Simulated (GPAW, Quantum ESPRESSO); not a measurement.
# S K-edge XANES of Na2S (Fm-3m), part 3 of 4

Do two independent programs agree on the S K edge of Na2S (Fm-3m)? The same cell and functional are run with XSpectra and with GPAW.

Quantum ESPRESSO 7.5 and GPAW 26.7.0; core-hole supercells, plane-wave PAW LDA.

So far. Step 8 (Spectrum with FCH, S atom 1 (Quantum ESPRESSO)): The hole costs E(hole) − E(ground) = 2469.74 eV, and the lowest empty level of the hole cell lies at 3.70 eV, which puts the zero at 2473.44 eV. One term is added: -16.82 eV, since the hole is spin-paired here and a spin-polarised one costs that much less in the free atom (computed apart). The photon energy is then 2456.62 eV.

The database entry behind the starting cell differs from later determinations by our own check (about 0.15 % long), so it need not match the best structure at ambient conditions.

### Step 9. Another broadening

Level of this step: X-ray absorption near-edge structure, plane-wave PAW LDA, one-electron final states by a Lanczos continued fraction (Quantum ESPRESSO).

The final state's lifetime shortens with energy, so measured features broaden above the edge; the saved Lanczos coefficients are redrawn with a width that grows.

The input, xspectra_plot.in:

```
&input_xspectra
   calculation='xanes_dipole', edge='K'
   prefix='x', outdir='tmp', xiabs=1, xe0=2.7607
   xonly_plot=.true., x_save_file='xanes.sav'
   xniter=3000, xcheck_conv=20, xerror=0.005
   xcoordcrys=.false., xepsilon(1)=1, xepsilon(2)=0, xepsilon(3)=0
/
&plot
   xnepoint=413, xemin=-10, xemax=45, terminator=.true., cut_occ_states=.true.
   gamma_mode='variable', gamma_energy(1)=4, gamma_energy(2)=25, gamma_value(1)=0.3, gamma_value(2)=2.5
/
&pseudos
   filecore='../S.wfc'
/
&cut_occ
   cut_desmooth=0.1, cut_stepl=0.05, cut_stepu=0.05, cut_ierror=1e-5
/
4 4 4 0 0 0
```

Started as:

```bash
$ OMP_NUM_THREADS=1 xspectra.x -in xspectra_plot.in > xspectra_plot.out
```

Numbers of over 12 decimals in the logs are rounded to 6 here.

What it wrote:

```text
     [... banner and references ...]
Reading input_file
     -------------------------------------------------------------------------

     calculation: xanes_dipole

     xonly_plot: TRUE
        => only the spectrum plot

     main plot parameters:
        cut_occ_states: TRUE
        gamma_mode:  variable
        -> first, constant up to point ( 4.00, 0.30) [eV]
        -> then, linear up to point (25.00, 2.50) [eV]
        -> finally, constant up to xemax
        xemin [eV]: -10.00
        xemax [eV]:  45.00
        xnepoint:  413
[...]
xemin [eV]: -10.00
        xemax [eV]:  45.00
        xnepoint:  413
        energy-dependent broadening parameter:
         -> first, constant up to point ( 4.00, 0.30) [eV]
         -> then, linear up to point (25.00, 2.50) [eV]
         -> finally, constant up to xemax
        Core level energy [eV]:  -2472.
         (from electron binding energy of neutral atoms in X-ray data booklet)

     Cross-section successfully written in xanes.dat

     -------------------------------------------------------------------------
                                END JOB XSpectra
     -------------------------------------------------------------------------
[key lines of the parts left out:]
Fermi level [eV]:   1.8193
```

It took 1.7 s on 1 MPI rank of Arm Neoverse V1, shared host; peak memory 0.05 GiB.

With a Lorentzian half width 0.3 eV up to 4 eV, rising linearly to 2.5 eV at 25 eV (counted from xe0, 0.9 eV below the zero used here), the maxima are 4.5 eV (1.89), 10.4 eV (1.37) and 14.7 eV (1.12).

### Step 10. Supercell with XCH, S atom 1 (Quantum ESPRESSO)

The holes are 6.5 Å apart. The excited electron is kept in the cell, where it fills the lowest empty states and screens the hole.

Changed against the first core-hole run: core hole to XCH.

The input, scf.in:

```
&control
   calculation='scf', prefix='x', pseudo_dir='../pp', outdir='tmp', tprnfor=.true.
/
&system
   ibrav=0, nat=12, ntyp=3, nbnd=60
   ecutwfc=62, ecutrho=360
   occupations='smearing', smearing='gaussian', degauss=0.003
/
&electrons
   conv_thr=1.2e-07, electron_maxstep=120
   mixing_beta=0.5
/
ATOMIC_SPECIES
S0 1.0 S.lda-nl-kjpaw-1sch.UPF
S 1.0 S.lda-nl-kjpaw.UPF
Na 1.0 Na.lda-spnl-kjpaw.UPF
CELL_PARAMETERS angstrom
  0.00000000 0.00000000 6.54700000
  6.54700000 0.00000000 0.00000000
  0.00000000 6.54700000 0.00000000
ATOMIC_POSITIONS crystal
S0   0.00000000 0.00000000 0.00000000
S    0.00000000 0.50000000 0.50000000
S    0.50000000 0.50000000 0.00000000
S    0.50000000 0.00000000 0.50000000
Na   0.75000000 0.75000000 0.75000000
Na   0.75000000 0.25000000 0.25000000
Na   0.25000000 0.25000000 0.75000000
Na   0.25000000 0.75000000 0.25000000
Na   0.25000000 0.25000000 0.25000000
Na   0.25000000 0.75000000 0.75000000
Na   0.75000000 0.75000000 0.25000000
Na   0.75000000 0.25000000 0.75000000
K_POINTS automatic
3 3 3 0 0 0
```

Started as:

```bash
$ OMP_NUM_THREADS=1 mpirun --oversubscribe --bind-to none -np 4 pw.x -nk 4 -in scf.in > scf.out
```

What it wrote:

```text
     [... banner and references ...]
[banner, memory and clock lines left out]
using ibrav=0 with symmetry is DISCOURAGED, use correct ibrav instead

     G-vector sticks info

     bravais-lattice index     =            0
     lattice parameter (alat)  =      12.3720  a.u.
     unit-cell volume          =    1893.7543 (a.u.)^3
     number of atoms/cell      =           12
     number of atomic types    =            3
     number of electrons       =        97.00
     number of Kohn-Sham states=           60
     kinetic-energy cutoff     =      62.0000  Ry
     charge density cutoff     =     360.0000  Ry
     scf convergence threshold =      1.2E-07
     mixing beta               =       0.5000
     number of iterations used =            8  plain     mixing
     Exchange-correlation= SLA  PZ   NOGX NOGC
                           (   1   1   0   0   0   0   0)

     celldm(1)=  12.372037  celldm(2)=   0.000000  celldm(3)=   0.000000
     celldm(4)=   0.000000  celldm(5)=   0.000000  celldm(6)=   0.000000

     crystal axes: (cart. coord. in units of alat)
               a(1) = (   0.000000   0.000000   1.000000 )
               a(2) = (   1.000000   0.000000   0.000000 )
               a(3) = (   0.000000   1.000000   0.000000 )

     reciprocal axes: (cart. coord. in units 2 pi/alat)
               b(1) = (  0.000000  0.000000  1.000000 )
               b(2) = (  1.000000  0.000000  0.000000 )
               b(3) = (  0.000000  1.000000  0.000000 )

     ../pp/S.lda-nl-kjpaw-1sch.UPF
     Pseudo is Projector augmented-wave + core cor, Zval =  7.0
     Shape of augmentation charge: PSQ
     Using radial grid of 1151 points,  4 beta functions with:
[...]
End of self-consistent calculation

          k = 0.0000 0.0000 0.0000 ( 15515 PWs)   bands (ev):

   -48.1088 -48.1045 -48.1045 -48.1045 -48.1003 -48.1003 -48.1003 -48.0960
   -20.6929 -20.6648 -20.6648 -20.6648 -20.6454 -20.6454 -20.6407 -20.6407
   -20.6407 -20.6304 -20.6304 -20.6304 -20.5924 -20.5773 -20.5773 -20.5773
   -20.5730 -20.5730 -20.5730 -20.5560 -20.5560 -20.5560 -20.5494 -20.5494
   -12.3140  -8.2224  -7.9747  -7.9747  -1.9807  -1.9807  -1.9807   0.5733
     0.5733   0.5733   1.2931   1.2931   1.2931   1.6548   1.6548   1.6548
     3.5312   5.0933   5.0933   5.3158   7.2802   7.2802   7.2802   9.0589
     9.0589   9.0611   9.0611   9.0611

     [... bands of 3 further k-points ...]

     the Fermi energy is     5.0838 ev

!    total energy              =   -1118.30897253 Ry
     total all-electron energy =     -5590.382823 Ry
     estimated scf accuracy    <       0.00000008 Ry
     smearing contrib. (-TS)   =      -0.00087005 Ry
     internal energy E=F+TS    =   -1118.30810247 Ry

     The total energy is F=E-TS. E is the sum of the following terms:
     one-electron contribution =    -651.15130300 Ry
     hartree contribution      =     360.55506514 Ry
     xc contribution           =    -136.21839440 Ry
     ewald contribution        =    -413.59039851 Ry
     one-center paw contrib.   =    -277.90307171 Ry

     convergence has been achieved in   7 iterations

     Forces acting on atoms (cartesian axes, Ry/au):

     atom    1 type  1   force =     0.00000000    0.00000000    0.00000000
     atom    2 type  2   force =     0.00000000    0.00000000    0.00000000
     atom    3 type  2   force =     0.00000000    0.00000000    0.00000000
[...]
atom   11 type  3   force =    -0.00694288    0.00694288   -0.00694288
     atom   12 type  3   force =     0.00694288   -0.00694288   -0.00694288

     Total force =     0.034013     Total SCF correction =     0.001007

     XML data file, charge density, pseudopotentials, collected wavefunctions
```

The job ended after 16 s (4 MPI ranks; peak memory 0.26 GiB).

Energy with the hole: -76061.033 eV, cores included.

### Step 11. Excitation energy, S atom 1 (Quantum ESPRESSO)

With the excited electron kept in the cell the system stays neutral, and the energy difference is an excitation energy by itself. In a small cell that electron takes up a good share of the lowest empty band, or all of one, which shifts the value from the true onset.

The total-energy difference is 2474.49 eV. With the free-atom term of -16.82 eV for this edge, the photon energy is 2457.67 eV.

### Step 12. The field without a hole (GPAW)

The second program starts from its own ground state, on the same cell and functional.

The input, scf.py:

```python
import numpy as np
from ase import Atoms
from ase.parallel import parprint, paropen
from gpaw import GPAW, PW, FermiDirac, Mixer, MixerDif, setup_paths
from gpaw.test import gen
setup_paths.insert(0, '.')
gen('S', name='nch1s', xcname='LDA', corehole=(1, 0, 0), write_xml=True)
from gpaw.mpi import world
world.barrier()

atoms = Atoms('SNa2',
    cell=[[0, 3.2735, 3.2735],
     [3.2735, 0, 3.2735],
     [3.2735, 3.2735, 0]],
    scaled_positions=[[0, 0, 0],
     [0.75, 0.75, 0.75],
     [0.25, 0.25, 0.25]],
    pbc=True)
atoms.calc = calc = GPAW(legacy_gpaw=True, mode=PW(500, force_complex_dtype=True), xc='LDA', setups={0: 'nch1s'},
    kpts={'size': (7, 7, 7), 'gamma': True}, occupations=FermiDirac(0.05),
    charge=0, mixer=Mixer(0.1, 5, 50), maxiter=150,
    convergence={'density': 0.0001, 'eigenstates': 1e-6}, txt='scf.txt')
energy = atoms.get_potential_energy() + calc.get_reference_energy()
ef = calc.get_fermi_level()
out = dict(energy=energy, fermi=ef, forces=atoms.get_forces().tolist())
parprint(f'all-electron energy {energy:.4f} eV, Fermi level {ef:.4f} eV')
ev = np.array([[calc.get_eigenvalues(k, s) for k in range(len(calc.get_ibz_k_points()))] for s in range(calc.get_number_of_spins())])
out['homo'], out['lumo'], out['counts'] = ev[ev < ef].max(), ev[ev > ef].min(), sorted(set((ev < ef).sum((0, 2)).tolist()))
out['filled'] = (ev[:, 0] < ef).sum(1).tolist()
import json
with paropen('out.json', 'w') as f:
    json.dump(out, f)
```

Started as:

```bash
$ OMP_NUM_THREADS=1 mpirun -n 4 gpaw python scf.py
```

What it wrote:

```text
Input parameters:
  convergence: {density: 0.0001,
                eigenstates: 1e-06}
  kpts: {gamma: True,
         size: (7, 7, 7)}
  maxiter: 150
  mixer: {backend: pulay,
          beta: 0.1,
          method: separate,
          nmaxold: 5,
          weight: 50}
  mode: {ecut: 500.0,
         force_complex_dtype: True,
         name: pw}
  occupations: {fixmagmom: False,
                name: fermi-dirac,
[...]
--------------------------------
3s(2) :    -0.634959     1.191395
*s    :     0.365041
3p(4) :    -0.261139     0.997058
*p    :     0.738861
*d    :     0.000000
--------------------------------

Diagonalizing with gridspacing h=0.050

state   all-electron     PAW
-------------------------------
3s:      -0.634959    -0.635587
3p:      -0.261139    -0.261554
*d:                    0.043150
*f:                    0.074695
-------------------------------
all-electron energy -19632.9040 eV, Fermi level 1.1076 eV
[key lines of the parts left out:]
Converged after 10 iterations.
Dipole moment: (-0.000000, -0.000000, -0.000000) |e|*Ang
Free energy:    -10.902964
Fermi level: 1.10762
```

The mesh shows a gap of 2.24 eV, so the hole is first treated in a charged cell, without the excited electron.

### Step 13. Spectrum without a core hole, S atom 1 (GPAW)

Without a hole the spectrum is the empty density of states of the right symmetry on the absorber, weighted by matrix elements. It needs only the small cell and serves as the baseline. The data set with a hole of occupation 0 only carries the core orbital.

The input, xas.py:

```python
import numpy as np
from ase import Atoms
from ase.parallel import parprint, paropen
from gpaw import GPAW, PW, FermiDirac, Mixer, MixerDif, setup_paths
from gpaw.test import gen
setup_paths.insert(0, '.')
gen('S', name='nch1s', xcname='LDA', corehole=(1, 0, 0), write_xml=True)
from gpaw.mpi import world
world.barrier()

atoms = Atoms('SNa2',
    cell=[[0, 3.2735, 3.2735],
     [3.2735, 0, 3.2735],
     [3.2735, 3.2735, 0]],
    scaled_positions=[[0, 0, 0],
     [0.75, 0.75, 0.75],
     [0.25, 0.25, 0.25]],
    pbc=True)
atoms.calc = calc = GPAW(legacy_gpaw=True, mode=PW(500, force_complex_dtype=True), xc='LDA', setups={0: 'nch1s'},
    kpts={'size': (7, 7, 7), 'gamma': True}, occupations=FermiDirac(0.02),
    charge=0, mixer=Mixer(0.1, 5, 50), maxiter=150,
    convergence={'density': 0.0001, 'eigenstates': 1e-6}, txt='scf.txt')
energy = atoms.get_potential_energy() + calc.get_reference_energy()
ef = calc.get_fermi_level()
out = dict(energy=energy, fermi=ef, forces=atoms.get_forces().tolist())
parprint(f'all-electron energy {energy:.4f} eV, Fermi level {ef:.4f} eV')
ev = np.array([[calc.get_eigenvalues(k, s) for k in range(len(calc.get_ibz_k_points()))] for s in range(calc.get_number_of_spins())])
out['homo'], out['lumo'], out['counts'] = ev[ev < ef].max(), ev[ev > ef].min(), sorted(set((ev < ef).sum((0, 2)).tolist()))
out['filled'] = (ev[:, 0] < ef).sum(1).tolist()

from ase.units import Ha
from gpaw.xas import dipole_matrix_elements
nb = int(calc.get_number_of_electrons() / 2) + 45
top, nb = nb, nb + 8 + nb // 12
nscf = calc.fixed_density(kpts={'size': (6, 6, 6), 'gamma': True}, nbands=nb,
    convergence={'bands': top, 'eigenstates': 5e-3}, maxiter=60, txt='nscf.txt')
cell = atoms.cell.array
ops = [cell.T @ U.T @ np.linalg.inv(cell.T) for U in nscf.wfs.kd.symmetry.op_scc]
filled = [10]  # bands filled in the ground state, by spin
E = np.arange(-25, 34, 0.1)
fwhm = np.interp(E, [4, 25], [0.9, 3.5])
Y, X, zero, highest = 0, 0, 1e9, 1e9
for spin in range(nscf.get_number_of_spins()):
    wfs = nscf.wfs
    mine = wfs.bd.get_slice()  # this rank's bands
    A = dipole_matrix_elements(wfs.setups[0])
    eps = np.zeros((wfs.kd.nibzkpts, nb))
    d = np.zeros((3, A.shape[1], wfs.kd.nibzkpts, nb), complex)
    for kpt in wfs.kpt_u:
        if kpt.s == spin and 0 in kpt.P_ani:
            eps[kpt.k, mine] = kpt.eps_n * Ha
            d[:, :, kpt.k, mine] = (kpt.weight * wfs.nspins / 2) ** 0.5 * np.inner(A, kpt.P_ani[0])
    world.sum(eps)
    world.sum(d)
    T = np.einsum('amkn,bmkn->abkn', d, d.conj()).real
    T = sum(np.einsum('ai,ijkn,bj->abkn', R, T, R) for R in ops) / len(ops)
    empty = np.ones_like(eps, bool) & (np.arange(nb) >= filled[spin])
    zero, highest = min(zero, eps[empty].min()), min(highest, eps[:, top - 1].min())
    lines = [(eps, T, empty)] if spin == 0 else lines + [(eps, T, empty)]
for eps, T, empty in lines:
    f = np.einsum('aakn->akn', T).reshape(3, -1)
    x = eps.ravel() - zero
    w = np.interp(x, E, fwhm) / 2.35482
    g = np.exp(-0.5 * ((E[:, None] - x) / w) ** 2) / (w * (2 * np.pi) ** 0.5)
    Y = Y + (f * empty.ravel()) @ g.T
    X = X + (f * ~empty.ravel()) @ g.T
out.update(E=E.round(2).tolist(), xas=Y.tolist(), xes=X.tolist(), zero=zero, valid=highest - zero, nk=len(eps), nb=nb)
for i in range(0, len(E), 10):
    parprint(f'{E[i]:7.2f}', *(f'{v:10.3e}' for v in Y[:, i]))
import json
with paropen('out.json', 'w') as f:
    json.dump(out, f)
```

Started as:

```bash
$ OMP_NUM_THREADS=1 mpirun -n 4 gpaw python xas.py
```

What it wrote:

```text
Input parameters:
  convergence: {density: 0.0001,
                eigenstates: 1e-06}
  kpts: {gamma: True,
         size: (7, 7, 7)}
  maxiter: 150
  mixer: {backend: pulay,
          beta: 0.1,
          method: separate,
          nmaxold: 5,
          weight: 50}
  mode: {ecut: 500.0,
         force_complex_dtype: True,
         name: pw}
  occupations: {fixmagmom: False,
                name: fermi-dirac,
[...]
*p    :     0.738861
*d    :     0.000000
--------------------------------

Diagonalizing with gridspacing h=0.050

state   all-electron     PAW
-------------------------------
3s:      -0.634959    -0.635587
3p:      -0.261139    -0.261554
*d:                    0.043150
*f:                    0.074695
-------------------------------
all-electron energy -19632.9040 eV, Fermi level 0.4578 eV
[...]
32.00  2.741e-06  2.741e-06  2.741e-06
  33.00  2.691e-06  2.691e-06  2.691e-06
[key lines of the parts left out:]
Converged after 10 iterations.
Dipole moment: (0.000000, 0.000000, 0.000000) |e|*Ang
Free energy:    -10.902964
Fermi level: 0.45783
```

The S K spectrum, S atom 1, no core hole (energy from the lowest empty level; intensity scaled to a mean of 1 over the first 20 eV):

```
E (eV)  intensity
  -2.0       0.00
  -1.0       0.00
   0.0       0.01
   1.0       0.18
   2.0       0.84
   3.0       0.70
   4.0       1.28
   5.0       2.13
   6.0       1.06
   7.0       0.82
   8.0       0.55
   9.0       0.68
  10.0       0.92
  11.0       1.43
  12.0       1.56
  13.0       0.88
  14.0       1.02
  15.0       1.28
  16.0       1.09
  17.0       0.97
  18.0       1.03
  19.0       1.04
  20.0       0.96
  21.0       0.86
  22.0       0.75
  23.0       0.60
  24.0       0.45
  25.0       0.37
  26.0       0.39
  27.0       0.49
  28.0       0.63
  29.0       0.77
  30.0       0.87
  31.0       0.88
```

Main maxima below 24 eV (height): 2.5 eV (0.98), 5.0 eV (2.13), 11.6 eV (1.67), 15.0 eV (1.28) and 18.6 eV (1.05). 

The same matrix elements for filled bands give the S K emission of S atom 1 (ground-state approximation; energy from the lowest empty level, largest value 1):

| E (eV) | emission |
| --- | --- |
| -24.00 | 0.00 |
| -23.25 | 0.00 |
| -22.50 | 0.00 |
| -21.75 | 0.00 |
| -21.00 | 0.00 |
| -20.25 | 0.00 |
| -19.50 | 0.00 |
| -18.75 | 0.00 |
| -18.00 | 0.00 |
| -17.25 | 0.00 |
| -16.50 | 0.00 |
| -15.75 | 0.00 |
| -15.00 | 0.00 |
| -14.25 | 0.00 |
| -13.50 | 0.00 |
| -12.75 | 0.00 |
| -12.00 | 0.00 |
| -11.25 | 0.00 |
| -10.50 | 0.00 |
| -9.75 | 0.00 |
| -9.00 | 0.00 |
| -8.25 | 0.00 |
| -7.50 | 0.00 |
| -6.75 | 0.00 |
| -6.00 | 0.00 |
| -5.25 | 0.00 |
| -4.50 | 0.03 |
| -3.75 | 0.38 |
| -3.00 | 0.79 |
| -2.25 | 0.72 |
| -1.50 | 0.04 |
| -0.75 | 0.00 |
| 0.00 | 0.00 |
| 0.75 | 0.00 |
| 1.50 | 0.00 |
| 2.25 | 0.00 |
| 3.00 | 0.00 |

Emission maxima: -2.6 eV (1.00).

### Step 14. Reference energy of the supercell (GPAW)

Total energies of two programs can't be mixed, so the cell and mesh of GPAW's hole run get a reference energy of their own.

scf.py: that of step 12 with these lines changed.

```diff
@@ -10,12 +10,21 @@
 
-atoms = Atoms('SNa2',
-    cell=[[0, 3.2735, 3.2735],
-     [3.2735, 0, 3.2735],
-     [3.2735, 3.2735, 0]],
+atoms = Atoms('S4Na8',
+    cell=[[0, 0, 6.547],
+     [6.547, 0, 0],
+     [0, 6.547, 0]],
     scaled_positions=[[0, 0, 0],
+     [0, 0.5, 0.5],
+     [0.5, 0.5, 0],
+     [0.5, 0, 0.5],
      [0.75, 0.75, 0.75],
-     [0.25, 0.25, 0.25]],
+     [0.75, 0.25, 0.25],
+     [0.25, 0.25, 0.75],
+     [0.25, 0.75, 0.25],
+     [0.25, 0.25, 0.25],
+     [0.25, 0.75, 0.75],
+     [0.75, 0.75, 0.25],
+     [0.75, 0.25, 0.75]],
     pbc=True)
 atoms.calc = calc = GPAW(legacy_gpaw=True, mode=PW(500, force_complex_dtype=True), xc='LDA', setups={0: 'nch1s'},
-    kpts={'size': (7, 7, 7), 'gamma': True}, occupations=FermiDirac(0.05),
+    kpts={'size': (3, 3, 3), 'gamma': True}, occupations=FermiDirac(0.02),
     charge=0, mixer=Mixer(0.1, 5, 50), maxiter=150,
```

Started as:

```bash
$ OMP_NUM_THREADS=1 mpirun -n 4 gpaw python scf.py
```

What it wrote:

```text
Input parameters:
  convergence: {density: 0.0001,
                eigenstates: 1e-06}
  kpts: {gamma: True,
         size: (3, 3, 3)}
  maxiter: 150
  mixer: {backend: pulay,
          beta: 0.1,
          method: separate,
          nmaxold: 5,
          weight: 50}
  mode: {ecut: 500.0,
         force_complex_dtype: True,
         name: pw}
  occupations: {fixmagmom: False,
                name: fermi-dirac,
[...]
--------------------------------
3s(2) :    -0.634959     1.191395
*s    :     0.365041
3p(4) :    -0.261139     0.997058
*p    :     0.738861
*d    :     0.000000
--------------------------------

Diagonalizing with gridspacing h=0.050

state   all-electron     PAW
-------------------------------
3s:      -0.634959    -0.635587
3p:      -0.261139    -0.261554
*d:                    0.043150
*f:                    0.074695
-------------------------------
all-electron energy -78531.6147 eV, Fermi level 0.4578 eV
[key lines of the parts left out:]
Converged after 10 iterations.
Dipole moment: (0.000000, -0.000000, 0.000000) |e|*Ang
Free energy:    -43.610572
Fermi level: 0.45782
```

Reference energy: -78531.615 eV with the cores included.

(Part 3 of 4 ends here.)

[Banner, clock and machine lines of the logs are left out without a mark of their own.]

[Logs are printed without paths, hosts, clocks, repeated set-up lines and the standing remarks that a program may print on its own settings, such as how far it seeks lower states.]

[Hosts, paths, dates, database ids (printed as entryN), source tags and the programs' standing remarks are cut or masked in the printed files.]

[Lists of maxima count a maximum above −3 eV only where it reaches 4 % of the highest in the window and stands out from its surroundings by 2 % of it (1.5 % where it reaches 55 %); shoulders and weaker maxima are passed over, and of the rest the first, up to two pre-edge ones and the few strongest are named.]
